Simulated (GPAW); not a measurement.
# Energy-loss spectra of BP at finite momentum

Aim: the loss function of BP against energy and momentum transfer, as electron energy-loss or inelastic X-ray scattering sees it.

Program: GPAW 26.7.0. Level of theory: DFT, LDA, plane-wave PAW (GPAW data sets), scalar-relativistic, RPA, finite momentum transfer. Results are calculated unless marked as measured.

## Step 1: The structure

The structure is cubic, space group F-43m (No. 216). Conventional cell: a = 4.538 Å, b = 4.538 Å, c = 4.538 Å, α = 90.00°, β = 90.00°, γ = 90.00°. P has 4 B at 1.97 Å nearest. B has 4 P at 1.97 Å nearest. Farther neighbours are not listed.

Coordinates:

```cif
data_structure
_symmetry_space_group_name_H-M 'F-43m'
_symmetry_Int_Tables_number 216
_cell_length_a 4.5380
_cell_length_b 4.5380
_cell_length_c 4.5380
_cell_angle_alpha 90.000
_cell_angle_beta 90.000
_cell_angle_gamma 90.000
_cell_volume 93.45
loop_
_atom_site_label
_atom_site_type_symbol
_atom_site_symmetry_multiplicity
_atom_site_Wyckoff_symbol
_atom_site_fract_x
_atom_site_fract_y
_atom_site_fract_z
_atom_site_occupancy
P1 P 4 c 0.25000 0.25000 0.25000 1
B1 B 4 a 0.00000 0.00000 0.00000 1
```

## Step 2: Bands for the response

The response needs many more empty bands than the density does.

This step: DFT, LDA, plane-wave PAW (GPAW data sets), scalar-relativistic, bands at fixed density (GPAW 26.7.0).

File nscf.py:

```python
from ase.dft.bandgap import bandgap
from gpaw import GPAW, FermiDirac

calc = GPAW('gs.gpw').fixed_density(kpts={'size': (13, 13, 13), 'gamma': True}, nbands=30, convergence={'bands': 24},
                                    occupations=FermiDirac(0.001), txt='nscf.txt')
print('gap (eV)', bandgap(calc, output=None)[0])
print('direct gap (eV)', bandgap(calc, direct=True, output=None)[0])
print('top band over the Fermi level (eV)', min(calc.get_eigenvalues(kpt=k)[23] for k in range(len(calc.get_ibz_k_points()))) - calc.get_fermi_level())
calc.write('full.gpw', mode='all')
```

The run is started by

```
> OMP_NUM_THREADS=1 python nscf.py
```

Numbers of over 12 decimals in the logs are rounded to 6 here.

The log of the run:

```text
Diagonalizing LCAO Hamiltonian
Converting LCAO to pw mode
convergence criteria:
- Maximum integral of absolute [eigenst]ate change: 4e-08 eV^2 / valence electron
maximum number of iterations: 150

SCF iterations
|iter     |      energy | eigst |  dens |
|iter:   1||             | +3.46 |       |
|iter:   2||             | +1.72 |       |
|iter:   3||             | -0.47 |       |
[...]
|iter:   7||             | -6.05 |       |
|iter:   8||             | -6.90 |       |
|iter:   9||             | -7.55c|       |
SCF steps: 9
  __  _  _
 | _ |_)|_||  |
 |__||  | ||/\| - 26.7.0

Versions:
  Python: 3.12.14
  ASE:    3.29.0
  Numpy:  2.5.5
  Scipy:  1.18.1
  Libxc:  7.0.0

Input parameters:
  mode=PW(ecut=500.0),
  convergence={'bands': 24},
  gpts=array([18, 18, 18]),
  kpts=MonkhorstPack(size=(13, 13, 13), gamma=True),
  maxiter=150,
  nbands=30,
  occupations=Occupations(name='fermi-dirac', width=0.001, fixmagmom=False),
  parallel={},
  xc=XC(name='LDA')

--- standard output ---
gap (eV) 1.203905
direct gap (eV) 3.379134
top band over the Fermi level (eV) 37.816118
```

Run time: 25 s. Hardware: 1 thread of Arm Neoverse V2, shared host; peak memory 0.16 GiB.

Numbers from this step:

- gap on the k-mesh: 1.204 eV
- direct gap on the mesh: 3.379 eV

## Step 3: Loss at finite momentum

At finite momentum transfer the loss function −Im 1/ε shows plasmons and single-particle transitions.

This step: DFT, LDA, plane-wave PAW (GPAW data sets), scalar-relativistic, RPA, finite momentum transfer (GPAW 26.7.0).

File eels.py:

```python
import numpy as np
from gpaw.response.df import DielectricFunction

df = DielectricFunction('full.gpw', frequencies={'type': 'nonlinear', 'domega0': 0.03, 'omega2': 8},
                        ecut=50,
                        eta=0.15,
                        nbands=24,
                        txt='df.txt')
for i, q_c in enumerate([[0.0769230769, 0.0000000000, 0.0000000000], [0.1538461538, 0.0000000000, 0.0000000000], [0.2307692308, 0.0000000000, 0.0000000000], [0.3076923077, 0.0000000000, 0.0000000000], [0.3846153846, 0.0000000000, 0.0000000000]]):
    df.get_eels_spectrum(xc='RPA', q_c=np.array(q_c), filename=f'eels_{i}.csv')
```

The run is started by

```
> OMP_NUM_THREADS=1 python eels.py
```

The log of the run:

```text
Using integrator: PointIntegrator
NonLinearFrequencyDescriptor(from 0.000 to 62.066 eV, 492 points)
Nonperiodic BCs:  [False False False]
Using integrator: PointIntegrator
NonLinearFrequencyDescriptor(from 0.000 to 62.066 eV, 492 points)
Nonperiodic BCs:  [False False False]

Calculating chi0 body with:
    Ground state adapter containing:
    Number of spins: 1
    Number of kpoints: 2197
    Number of irreducible kpoints: 84
    Number of completely occupied states: 4
    Number of partially occupied states: 4

    Linear response parametrization:
    q_c: [0.0769230769, 0.0, 0.0]
    Number of frequency points: 492
    Planewave cutoff: 50.0
    Number of bands: 24
    Number of planewaves: 15
    Broadening (eta): 0.15

Integrating chi0 body.

Symmetries of q_c:
    Direct symmetries (Uq -> q): 6
    Indirect symmetries (TUq -> q): 0
In total 6 allowed symmetries.

455 groups of equivalent kpoints. 79.289941% reduction.

Integral kind: spectral function
```

The job ended after 30 s (1 thread; peak memory 0.2 GiB).

Read-outs, printed or worked out from the files:

- centre of weight of the strongest loss peak in the window: 23.17 eV

The loss function −Im 1/ε(q,E) has structure finer than the step of the table below, so its rows give means over 2.5 eV, whole bins alone (the curve runs from 0 to 36 eV). Peaks (eV: height): q = 0.18 Å⁻¹ 23.59: 5.53; q = 0.37 Å⁻¹ 23.45: 4.97; q = 0.55 Å⁻¹ 23.30: 4.75; q = 0.74 Å⁻¹ 23.59: 4.50; q = 0.92 Å⁻¹ 24.19: 3.35.

The momentum lies along (-0.58, 0.58, 0.58). Table of loss function −Im 1/ε(q,E) by energy loss; means over each step:

```tsv
energy loss (eV)	q = 0.18 Å⁻¹	q = 0.37 Å⁻¹	q = 0.55 Å⁻¹	q = 0.74 Å⁻¹	q = 0.92 Å⁻¹
2.5	0.00439	0.00473	0.00480	0.00459	0.00394
5.0	0.0243	0.0257	0.0260	0.0253	0.0230
7.5	0.0736	0.0616	0.0525	0.0478	0.0475
10.0	0.151	0.137	0.125	0.107	0.0959
12.5	0.257	0.260	0.243	0.235	0.199
15.0	0.453	0.441	0.418	0.393	0.384
17.5	1.02	0.884	0.754	0.625	0.530
20.0	2.29	1.96	1.53	1.13	0.868
22.5	3.77	3.75	3.51	2.93	2.10
25.0	2.09	2.24	2.49	2.76	2.81
27.5	0.523	0.610	0.784	1.05	1.35
30.0	0.262	0.291	0.362	0.501	0.748
32.5	0.160	0.187	0.236	0.312	0.437
```

## Step 4: What came out

| Property | Result |
| --- | --- |
| centre of weight of the strongest loss peak in the window (loss at finite momentum, q = 0.18 per Å) | 23.2 eV |

In words: At q = 0.18 Å⁻¹ the loss function has distinct maxima near 21.8 eV and 23.6 eV. Loss at finite momentum: the centre of weight of the main loss peak, taken over the points above half height, moves from 23.2 eV at q = 0.18 Å⁻¹ to 24.3 eV at 0.92 Å⁻¹. Heights and fine structure depend on the k-mesh and the broadening typed. The window ends at 36 eV, and stronger loss can lie above it. Excitons are missing, and the LDA gap shifts the onset of loss.

[Machine, clock and banner lines and Python warnings are left out of the logs.]

[Logs are printed without paths, hosts, clocks, repeated set-up lines and the standing remarks that a program may print on its own settings, such as how far it seeks lower states.]

[Hosts, paths, dates, database ids (printed as entryN), source tags and the programs' standing remarks are cut or masked in the printed files.]
